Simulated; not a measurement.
# W (Im-3m): ballistic conductance

Wanted: the ballistic conductance of W (Im-3m) along low-index directions, as a figure of merit for narrow wires.

Program: an electronic-structure code. Level of theory: plane-wave DFT, PBE, PAW files; ballistic transport by layer matching (Landauer), zero bias. Results are calculated unless marked as measured.

This is a report of a sequence of runs, with most program output left out.

## 1. The structure

The structure is cubic, space group Im-3m (No. 229). Conventional cell: a = 3.165 Å, b = 3.165 Å, c = 3.165 Å, α = 90.00°, β = 90.00°, γ = 90.00°. Nearest to W lie 8 W at 2.74 Å.

## 2. Ground state

A single point of the primitive cell comes first: the pressure and the density of states show where the cell and the Fermi level stand, and the states by energy give velocity sums over the whole Fermi surface.

The input, input.yaml:

```yaml
crystal:
  lattice:
    - [-1.5824, 1.5824, 1.5824]
    - [1.5824, -1.5824, 1.5824]
    - [1.5824, 1.5824, -1.5824]
  atoms:
    - { symbol: W, position: [0.0, 0.0, 0.0] }
hamiltonian:
  xc: pbe
scf:
  occupations: { method: fermi_dirac, width: 0.1 }
kpoints:
  mp_grid: { grid: [18, 18, 18] }
output:
  states_by_energy: { minimum_broadening: 0.025 }
  dos: { projected: false, e_range: [-8, 6], de: 0.05 }
  forces: true
  stress: true
```

Command:

```console
$ dft run input.yaml --threads 8 --pin off --max-ram 14336MiB --backend cpu --events-out ev --progress --plain --runs-dir out
```

Elapsed: 34 s, on 8 threads of Arm Neoverse N1, shared host; peak memory 0.89 GiB; 4 min of CPU time.

Numbers from this step:

| Property | Result |
| --- | --- |
| free energy | -10384.8228 eV |
| energy at zero smearing | -10384.8140 eV |
| Fermi energy | 22.62 eV |
| pressure | 5.681 GPa |

Cut short of the highest computed levels, where the bands run out. Table of density of states by energy, zero at the Fermi level; read off at these points:

| energy (eV) | density of states (states/eV a cell) |
| --- | --- |
| -8.000 | 0.0874 |
| -7.750 | 0.0997 |
| -7.500 | 0.115 |
| -7.250 | 0.131 |
| -7.000 | 0.153 |
| -6.750 | 0.182 |
| -6.500 | 0.224 |
| -6.250 | 0.380 |
| -6.000 | 0.624 |
| -5.750 | 0.677 |
| -5.500 | 0.769 |
| -5.250 | 0.840 |
| -5.000 | 0.948 |
| -4.800 | 1.18 |
| -4.750 | 1.16 |
| -4.500 | 1.16 |
| -4.250 | 0.549 |
| -4.000 | 0.385 |
| -3.750 | 0.323 |
| -3.500 | 1.38 |
| -3.250 | 2.51 |
| -3.000 | 1.36 |
| -2.750 | 1.14 |
| -2.500 | 0.950 |
| -2.250 | 1.19 |
| -2.000 | 2.10 |
| -1.750 | 1.37 |
| -1.500 | 1.05 |
| -1.250 | 0.586 |
| -1.000 | 0.409 |
| -0.750 | 0.363 |
| -0.500 | 0.352 |
| -0.250 | 0.373 |
| 0.000 | 0.379 |
| 0.250 | 0.552 |
| 0.500 | 0.716 |
| 0.750 | 0.730 |
| 1.000 | 0.783 |
| 1.250 | 0.868 |
| 1.500 | 1.08 |
| 1.750 | 1.15 |
| 2.000 | 1.07 |
| 2.250 | 1.11 |
| 2.500 | 1.03 |
| 2.750 | 1.28 |
| 3.000 | 1.61 |

The pressure of 5.7 GPa shows that this functional would expand the cell, by an amount that the stiffness sets; the lattice is kept as given.

## 3. Current along the normal of (100)

The cell is set up so that its first two vectors span the (100) plane. A perfect crystal passes every channel, so the count of right-moving states at the Fermi level is the result. The mesh across the current, 26×26, is finer than the density's, because channels open and close sharply across the zone. Energies from -0.27 to 0.27 eV in steps of 0.036 eV cover the slope of the Fermi function at 300 K, so the program can form a conductance.

System of this step: W. Symmetry: Im-3m, No. 229, cubic system. The conventional cell has a = 3.165 Å, b = 3.165 Å, c = 3.165 Å, α = 90.00°, β = 90.00°, γ = 90.00°. W has 8 W at 2.74 Å nearest. built on the (1 0 0) plane.

The input, input.yaml:

```yaml
crystal:
  lattice:
    - [3.1648, 0.0, 0.0]
    - [0.0, 3.1648, 0.0]
    - [0.0, 0.0, 3.1648]
  atoms:
    - { symbol: W, position: [0.0, 0.0, 0.0] }
    - { symbol: W, position: [0.5, 0.5, 0.5] }
hamiltonian:
  xc: pbe
scf:
  occupations: { method: fermi_dirac, width: 0.1 }
kpoints:
  mp_grid: { grid: [13, 13, 13] }
output:
  transmission:
    leads: [[0, 0]]
    kmesh: [26, 26]
    e_range: [-0.27, 0.27]
    de: 0.036
```

Elapsed: 83 s, on 8 threads; peak memory 0.4 GiB.

Numbers from this step:

```
free energy                                : -20769.6544 eV
energy at zero smearing                    : -20769.6410 eV
cell area                                  : 10.02 Å²
ballistic conductance of the lead          : 9.56e14 S/m²
estimated errors of the lead's conductance : 0, 5.4, 1.9 % (band edges, k-mesh, distance from neutral)
lead conductance per cell                  : 1.236 G₀
```

Per spin. Table of open channels, zone mean, lead by energy, zero at the Fermi level:

| energy (eV) | open channels, zone mean, lead |
| --- | --- |
| -0.270 | 1.19 |
| -0.234 | 1.14 |
| -0.198 | 1.16 |
| -0.162 | 1.16 |
| -0.126 | 1.14 |
| -0.090 | 1.18 |
| -0.054 | 1.20 |
| -0.018 | 1.24 |
| 0.018 | 1.24 |
| 0.054 | 1.28 |
| 0.090 | 1.33 |
| 0.126 | 1.37 |
| 0.162 | 1.39 |
| 0.198 | 1.45 |
| 0.234 | 1.46 |
| 0.270 | 1.62 |

Open channels over k1 and k2. At -0.0180 eV from the Fermi level (the log's summary may quote the solved energy on the other side of it).

Ten even steps from '0' (0.00) to '9' (4.00):
```
55500000007999997000000055
55000000002779772000000005
00000000002255522000000000
00000000000555550000000000
00000000002277722000000000
00000000022255522200000000
00000000222555552220000000
00000002225555555222000000
00000022255555555522200000
97220222555999995552220227
99725225559999999555225279
99755755559999999555575579
99955755559999999555575599
99755755559999999555575579
99725225559999999555225279
97220222555999995552220227
00000022255555555522200000
00000002225555555222000000
00000000222555552220000000
00000000022255522200000000
00000000002277722000000000
00000000000555550000000000
00000000002255522000000000
55000000002779772000000005
55500000007999997000000055
55500000009999999000000055
```
Columns: k1 (b1) from -0.5 to 0.462; rows upwards: k2 (b2) from -0.5 to 0.462.

K parallel (0, 0); listed up to 1.5 Å⁻¹. The Im kz of the slowest decaying states by energy, zero at the Fermi level:

| energy (eV) | decay 1 (Å⁻¹) | decay 2 (Å⁻¹) | decay 3 (Å⁻¹) |
| --- | --- | --- | --- |
| -0.270 | 0.398 | 0.646 | 0.790 |
| -0.234 | 0.397 | 0.651 | 0.785 |
| -0.198 | 0.397 | 0.656 | 0.779 |
| -0.162 | 0.397 | 0.661 | 0.774 |
| -0.126 | 0.397 | 0.666 | 0.769 |
| -0.090 | 0.396 | 0.671 | 0.764 |
| -0.054 | 0.396 | 0.675 | 0.759 |
| -0.018 | 0.396 | 0.679 | 0.753 |
| 0.018 | 0.395 | 0.684 | 0.748 |
| 0.054 | 0.395 | 0.688 | 0.742 |
| 0.090 | 0.395 | 0.692 | 0.737 |
| 0.126 | 0.394 | 0.695 | 0.731 |
| 0.162 | 0.394 | 0.699 | 0.726 |
| 0.198 | 0.393 | 0.702 | 0.720 |
| 0.234 | 0.393 | 0.706 | 0.714 |
| 0.270 | 0.392 | 0.709 | 0.709 |

The program's largest error estimate for it is 5.4 %, from the k-mesh.

By hand: G/A = G0 N/A = 7.748×10⁻⁵ S × 1.236 / 10.02×10⁻²⁰ m² = 0.956×10¹⁵ S/m², with N the thermal mean of the channels per spin.

## 4. Current along the normal of (110)

The cell is set up so that its first two vectors span the (110) plane. A perfect crystal passes every channel, so the count of right-moving states at the Fermi level is the result.

This run holds the same structure in another cell (a 3.165 → 2.741 Å, b 3.165 → 2.741 Å, c 3.165 → 4.476 Å, γ 90.0 → 109.5°).

The input, input.yaml:

```yaml
crystal:
  lattice:
    - [2.7407971979, 0.0, 0.0]
    - [-0.913599066, 2.5840483793, 0.0]
    - [0.0, 0.0, 4.4757030822]
  atoms:
    - { symbol: W, position: [0.0, 0.0, 0.0] }
    - { symbol: W, position: [0.5, 0.5, 0.5] }
hamiltonian:
  xc: pbe
scf:
  occupations: { method: fermi_dirac, width: 0.1 }
kpoints:
  mp_grid: { grid: [15, 15, 9] }
output:
  transmission:
    leads: [[0, 0]]
    kmesh: [32, 32]
    e_range: [-0.27, 0.27]
    de: 0.036
```

Wall time 87 s (8 threads); peak memory 0.44 GiB; 6.6 min of CPU time.

This step gave:

```yaml
free_energy: -20769.6489 eV
energy_at_zero_smearing: -20769.6336 eV
cell_area: 7.082 Å²
ballistic_conductance_of_the_lead: 8.63e14 S/m²
estimated_errors_of_the_lead_s_conductance: 0, 6.5, 5.8 % (band edges, k-mesh, distance from neutral)
lead_conductance_per_cell: 0.7892 G₀
```

Per spin. The open channels, zone mean, lead by energy, zero at the Fermi level:

| energy (eV) | open channels, zone mean, lead |
| --- | --- |
| -0.270 | 0.766 |
| -0.234 | 0.754 |
| -0.198 | 0.770 |
| -0.162 | 0.760 |
| -0.126 | 0.744 |
| -0.090 | 0.754 |
| -0.054 | 0.758 |
| -0.018 | 0.752 |
| 0.018 | 0.801 |
| 0.054 | 0.855 |
| 0.090 | 0.895 |
| 0.126 | 0.906 |
| 0.162 | 0.951 |
| 0.198 | 0.979 |
| 0.234 | 1.01 |
| 0.270 | 1.04 |

Open channels over k1 and k2. At -0.0180 eV from the Fermi level (the log's summary may quote the solved energy on the other side of it).

Ten even steps from '0' (0.00) to '9' (3.00), each cell a mean:
```
66653336000000046660000003333366
66433336000000002660000003333344
33333335100000000000000003333333
33333377630000000000131113333333
44444399665500000000333333322222
00000366666630000000333333300000
00000016666770000000333333300000
00000003366993333333563333310000
00000000011443333333340000000000
62000000000333466663330000000666
66400000000333666663330000000266
66660000000333666653330000000004
22220000000333444433330000000000
00000033333643333333996611000000
00000133333441111111886666000000
00000033333330000000566666510000
31111133333330000000066668843333
33333333222320000000011569933333
33333333000100000000000034333333
53333333000000440000000006333335
66633333000000666200000006333466
66653335000000666640000006333666
```
Columns: k1 (b1) from -0.5 to 0.469; rows upwards: k2 (b2) from -0.5 to 0.469.

K parallel (0, 0); listed up to 1.5 Å⁻¹. The Im kz of the slowest decaying states by energy, zero at the Fermi level:

| energy (eV) | decay 1 (Å⁻¹) | decay 2 (Å⁻¹) | decay 3 (Å⁻¹) |
| --- | --- | --- | --- |
| -0.270 | 0.422 | 0.452 | 1.04 |
| -0.234 | 0.422 | 0.459 | 1.04 |
| -0.198 | 0.421 | 0.465 | 1.03 |
| -0.162 | 0.420 | 0.472 | 1.03 |
| -0.126 | 0.419 | 0.478 | 1.03 |
| -0.090 | 0.418 | 0.484 | 1.02 |
| -0.054 | 0.416 | 0.490 | 1.02 |
| -0.018 | 0.414 | 0.496 | 1.01 |
| 0.018 | 0.413 | 0.501 | 1.01 |
| 0.054 | 0.411 | 0.507 | 1.00 |
| 0.090 | 0.409 | 0.512 | 0.996 |
| 0.126 | 0.407 | 0.517 | 0.991 |
| 0.162 | 0.404 | 0.522 | 0.985 |
| 0.198 | 0.402 | 0.527 | 0.980 |
| 0.234 | 0.399 | 0.532 | 0.975 |
| 0.270 | 0.396 | 0.537 | 0.970 |

The ballistic conductance of the lead is 8.6e14 S/m², 9.7 % under the 9.6e14 S/m² of the last finished run, no more than the error estimates, leads' steps apart, of 5.4 and 6.5 % together.

## 5. Current along the normal of (111)

The cell is set up so that its first two vectors span the (111) plane. A perfect crystal passes every channel, so the count of right-moving states at the Fermi level is the result.

System of this step: W. It takes space group Im-3m (No. 229, cubic). Conventional cell: a = 3.165 Å, b = 3.165 Å, c = 3.165 Å, α = 90.00°, β = 90.00°, γ = 90.00°. Nearest to W lie 8 W at 2.74 Å. built on the (1 1 1) plane.

The input, input.yaml:

```yaml
crystal:
  lattice:
    - [4.4757030822, 0.0, 0.0]
    - [-2.2378515411, 3.876072569, 0.0]
    - [0.0, 0.0, 2.7407971979]
  atoms:
    - { symbol: W, position: [0.0, 0.0, 0.0] }
    - { symbol: W, position: [0.3333333333, 0.6666666667, 0.3333333333] }
    - { symbol: W, position: [0.6666666667, 0.3333333333, 0.6666666667] }
hamiltonian:
  xc: pbe
scf:
  occupations: { method: fermi_dirac, width: 0.1 }
kpoints:
  mp_grid: { grid: [10, 10, 14] }
output:
  transmission:
    leads: [[0, 0]]
    kmesh: [22, 22]
    e_range: [-0.27, 0.27]
    de: 0.036
```

It took 2 min on 8 threads; peak memory 0.77 GiB.

This step gave:

```yaml
free_energy: -31154.4764 eV
energy_at_zero_smearing: -31154.4537 eV
fermi_energy: 22.65 eV
cell_area: 17.35 Å²
ballistic_conductance_of_the_lead: 9.10e14 S/m²
estimated_errors_of_the_lead_s_conductance: 0, 5.1, 0.4 % (band edges, k-mesh, distance from neutral)
lead_conductance_per_cell: 2.037 G₀
```

Per spin. The open channels, zone mean, lead by energy, zero at the Fermi level:

| energy (eV) | open channels, zone mean, lead |
| --- | --- |
| -0.270 | 1.90 |
| -0.234 | 1.99 |
| -0.198 | 2.01 |
| -0.162 | 1.96 |
| -0.126 | 1.94 |
| -0.090 | 1.96 |
| -0.054 | 1.94 |
| -0.018 | 1.96 |
| 0.018 | 2.06 |
| 0.054 | 2.16 |
| 0.090 | 2.20 |
| 0.126 | 2.37 |
| 0.162 | 2.48 |
| 0.198 | 2.61 |
| 0.234 | 2.73 |
| 0.270 | 2.87 |

Open channels over k1 and k2. At -0.0180 eV from the Fermi level (the log's summary may quote the solved energy on the other side of it).

Ten even steps from '_' (0.00) to '@' (5.00):
```
%%%%%%%%::______::%%%%%%%%%%**::______::**%%
%%%%@@%%====::::====%%@@%%%%**==________==**
==%%%%%%====::::::====%%%%%%==::__________::
::::====****========****====::::____________
____====****==========****====______________
____::::====================::::____________
::__::::======================::::__::::==::
==::==::========================::==::==****
%%%%==================================%%%%%%
%%%%%%==**========================**==%%%%%%
%%%%@@%%****======================****%%@@%%
%%%%%%%%==**========================**==%%%%
%%%%%%%%==================================%%
==****==::==::========================::==::
::::==::::__::::======================::::__
______________::::====================::::__
________________====****==========****====__
::____________::::====****========****====::
==::__________::==%%%%%%====::::::====%%%%%%
%%**==________==**%%%%@@%%====::::====%%@@%%
%%%%**::______::**%%%%%%%%%%::______::%%%%%%
%%%%%%==::____::==%%%%%%%%%%==::____::==%%%%
```
Columns: k1 (b1) from -0.5 to 0.455; rows upwards: k2 (b2) from -0.5 to 0.455.

K parallel (0, 0); listed up to 1.5 Å⁻¹. Table of Im kz of the slowest decaying states by energy, zero at the Fermi level:

| energy (eV) | decay 1 (Å⁻¹) | decay 2 (Å⁻¹) | decay 3 (Å⁻¹) | decay 4 (Å⁻¹) |
| --- | --- | --- | --- | --- |
| -0.270 | 0.372 | 0.564 | 0.572 | 1.13 |
| -0.234 | 0.374 | 0.565 | 0.571 | 1.13 |
| -0.198 | 0.375 | 0.565 | 0.570 | 1.12 |
| -0.162 | 0.376 | 0.566 | 0.569 | 1.12 |
| -0.126 | 0.378 | 0.566 | 0.568 | 1.12 |
| -0.090 | 0.379 | 0.566 | 0.567 | 1.11 |
| -0.054 | 0.380 | 0.565 | 0.567 | 1.11 |
| -0.018 | 0.381 | 0.563 | 0.567 | 1.11 |
| 0.018 | 0.383 | 0.561 | 0.567 | 1.10 |
| 0.054 | 0.384 | 0.560 | 0.567 | 1.10 |
| 0.090 | 0.385 | 0.558 | 0.566 | 1.10 |
| 0.126 | 0.386 | 0.556 | 0.566 | 1.10 |
| 0.162 | 0.387 | 0.553 | 0.566 | 1.09 |
| 0.198 | 0.388 | 0.551 | 0.565 | 1.09 |
| 0.234 | 0.389 | 0.548 | 0.564 | 1.09 |
| 0.270 | 0.390 | 0.546 | 0.563 | 1.08 |

The ballistic conductance of the lead is 9.1e14 S/m², 5.4 % over the 8.6e14 S/m² of the last finished run, within the error estimates, leads' steps apart, of 6.5 and 5.1 %.

## 6. Current along the normal of (211)

The cell is set up so that its first two vectors span the (211) plane. A perfect crystal passes every channel, so the count of right-moving states at the Fermi level is the result.

System of this step: W. Symmetry: Im-3m, No. 229, cubic system. Conventional cell: a = 3.165 Å, b = 3.165 Å, c = 3.165 Å, α = 90.00°, β = 90.00°, γ = 90.00°. Nearest to W lie 8 W at 2.74 Å. built on the (2 1 1) plane.

The input, input.yaml:

```yaml
crystal:
  lattice:
    - [2.7407971979, 0.0, 0.0]
    - [0.0, 4.4757030822, 0.0]
    - [0.0, 0.0, 7.752145138]
  atoms:
    - { symbol: W, position: [0.0, 0.0, 0.0] }
    - { symbol: W, position: [0.3333333333, 0.5, 0.1666666667] }
    - { symbol: W, position: [0.6666666667, 0.0, 0.3333333333] }
    - { symbol: W, position: [0.0, 0.5, 0.5] }
    - { symbol: W, position: [0.3333333333, 0.0, 0.6666666667] }
    - { symbol: W, position: [0.6666666667, 0.5, 0.8333333333] }
hamiltonian:
  xc: pbe
scf:
  occupations: { method: fermi_dirac, width: 0.1 }
kpoints:
  mp_grid: { grid: [14, 9, 5] }
output:
  transmission:
    leads: [[0, 0]]
    kmesh: [30, 18]
    e_range: [-0.27, 0.27]
    de: 0.036
```

The job ended after 7.9 min (8 threads; peak memory 0.89 GiB).

Numbers from this step:

```yaml
free_energy: -62308.9512 eV
energy_at_zero_smearing: -62308.9050 eV
fermi_energy: 22.64 eV
cell_area: 12.27 Å²
ballistic_conductance_of_the_lead: 8.89e14 S/m²
estimated_errors_of_the_lead_s_conductance: 0, 6.5, 0.2 % (band edges, k-mesh, distance from neutral)
lead_conductance_per_cell: 1.407 G₀
```

Per spin. Open channels, zone mean, lead against energy, zero at the Fermi level:

| energy (eV) | open channels, zone mean, lead |
| --- | --- |
| -0.270 | 1.41 |
| -0.234 | 1.44 |
| -0.198 | 1.40 |
| -0.162 | 1.38 |
| -0.126 | 1.41 |
| -0.090 | 1.4 |
| -0.054 | 1.43 |
| -0.018 | 1.39 |
| 0.018 | 1.39 |
| 0.054 | 1.43 |
| 0.090 | 1.54 |
| 0.126 | 1.61 |
| 0.162 | 1.64 |
| 0.198 | 1.77 |
| 0.234 | 1.87 |
| 0.270 | 1.99 |

Open channels over k1 and k2. At -0.0180 eV from the Fermi level (the log's summary may quote the solved energy on the other side of it).

Ten even steps from '0' (0.00) to '9' (3.00):
```
666336966666366666366666963366
996336666663336663336666663369
333333663366330003366336633333
333333333366333333366333333333
333333300033333333333000333333
333333333363333333336333333333
663333633366336663366333633336
666336633366366666366333663366
666336663366666666666336663366
666336633366366666366333663366
663333633366336663366333633336
333333333363333333336333333333
333333300033333333333000333333
333333333366333333366333333333
333333663366330003366336633333
996336666663336663336666663369
666336966666366666366666963366
666006666666066666066666660066
```
Columns: k1 (b1) from -0.5 to 0.467; rows upwards: k2 (b2) from -0.5 to 0.444.

K parallel (0, 0); listed up to 1.5 Å⁻¹. Table of Im kz of the slowest decaying states by energy, zero at the Fermi level:

| energy (eV) | decay 1 (Å⁻¹) | decay 2 (Å⁻¹) | decay 3 (Å⁻¹) | decay 4 (Å⁻¹) |
| --- | --- | --- | --- | --- |
| -0.270 | 0.374 | 0.461 | 0.577 | 0.603 |
| -0.234 | 0.376 | 0.459 | 0.570 | 0.603 |
| -0.198 | 0.378 | 0.458 | 0.564 | 0.603 |
| -0.162 | 0.379 | 0.456 | 0.558 | 0.603 |
| -0.126 | 0.381 | 0.453 | 0.552 | 0.603 |
| -0.090 | 0.382 | 0.451 | 0.545 | 0.602 |
| -0.054 | 0.383 | 0.449 | 0.538 | 0.602 |
| -0.018 | 0.385 | 0.447 | 0.532 | 0.601 |
| 0.018 | 0.386 | 0.445 | 0.525 | 0.600 |
| 0.054 | 0.387 | 0.442 | 0.518 | 0.600 |
| 0.090 | 0.388 | 0.440 | 0.510 | 0.599 |
| 0.126 | 0.389 | 0.438 | 0.503 | 0.598 |
| 0.162 | 0.390 | 0.435 | 0.496 | 0.596 |
| 0.198 | 0.391 | 0.433 | 0.488 | 0.595 |
| 0.234 | 0.392 | 0.430 | 0.480 | 0.594 |
| 0.270 | 0.393 | 0.427 | 0.472 | 0.592 |

The ballistic conductance of the lead is 8.9e14 S/m², 2.3 % under the 9.1e14 S/m² of the last finished run, within the error estimates, leads' steps apart, of 5.1 and 6.5 %.

## 7. Figures of merit

This step: plane-wave DFT, PBE, PAW files; ballistic transport by layer matching (Landauer), zero bias; Drude sums at 300 K from the states by energy.

This step gave:

* neutral level: 0.03207 eV from the run's Fermi level
* DOS at the Fermi level: 0.4325 states/eV a cell
* DOS at the Fermi level per atom: 0.4325 states/eV an atom
* plasma energies: 7.663, 7.663, 7.663 eV
* r.m.s. Fermi speed: 907501 m/s
* resistivity × relaxation time, principal values: 8.33e-22, 8.33e-22, 8.33e-22 Ω m s
* resistivity × relaxation time: 8.33e-22 Ω m s

Conductivity over relaxation time, 300 K, Cartesian axes of the cell (S/(m s)):

```
1200099999999999868928                      0                      0
                     0 1200099999999999868928                      0
                     0                      0 1200099999999999868928
```

Density of states, thermal kernel of 300 K against energy, zero at the neutral level; read off at these points:

energy (eV), density of states, thermal kernel of 300 K (states/eV a cell) and a bar from the least value:
```
    -1.50       0.97 ###########################
    -1.35       0.84 #####################
    -1.20       0.49 ######
    -1.05       0.43 ###
    -0.95       0.41 ##
    -0.80       0.39 #
    -0.65       0.37 
    -0.50       0.37 
    -0.35       0.37 
    -0.20       0.38 
    -0.05       0.40 ##
     0.00       0.43 ###
     0.05       0.47 #####
     0.20       0.62 ############
     0.35       0.67 ##############
     0.50       0.69 ##############
     0.65       0.70 ###############
     0.80       0.73 ################
     0.95       0.77 ##################
     1.05       0.80 ###################
     1.20       0.85 ######################
     1.35       0.91 #########################
     1.50       1.03 ##############################
```

Table of squared plasma energy, xx = yy = zz by chemical potential, zero at the neutral level:

| chemical potential (eV) | squared plasma energy, xx = yy = zz (eV²) |
| --- | --- |
| -1.50 | 87.7 |
| -1.40 | 82.0 |
| -1.30 | 75.9 |
| -1.20 | 71.6 |
| -1.10 | 68.5 |
| -1.00 | 65.9 |
| -0.90 | 63.7 |
| -0.80 | 61.8 |
| -0.65 | 59.7 |
| -0.55 | 58.7 |
| -0.45 | 58.0 |
| -0.35 | 57.5 |
| -0.25 | 57.4 |
| -0.15 | 57.6 |
| -0.05 | 58.1 |
| 0.00 | 58.7 |
| 0.05 | 59.9 |
| 0.15 | 63.9 |
| 0.25 | 69.9 |
| 0.35 | 76.3 |
| 0.45 | 82.2 |
| 0.55 | 87.8 |
| 0.65 | 93.3 |
| 0.80 | 101 |
| 0.90 | 106 |
| 1.00 | 110 |
| 1.10 | 114 |
| 1.20 | 117 |
| 1.30 | 119 |
| 1.40 | 121 |
| 1.50 | 121 |

The last column is rho x lambda for a spherical Fermi surface alone. Sharvin, by row:

| run | G per area (S/m²) | 0.75 / (G per area) (Ω m²) |
| --- | --- | --- |
| hkl100 | 9.56e14 | 7.84e-16 |
| hkl110 | 8.63e14 | 8.69e-16 |
| hkl111 | 9.10e14 | 8.24e-16 |
| hkl211 | 8.89e14 | 8.44e-16 |

(Continued in part 2 of 2.)

[Logs are printed without paths, hosts, clocks, repeated set-up lines and the standing remarks that a program may print on its own settings, such as how far it seeks lower states.]

[Hosts, paths, dates, database ids (printed as entryN), source tags and the programs' standing remarks are cut or masked in the printed files.]
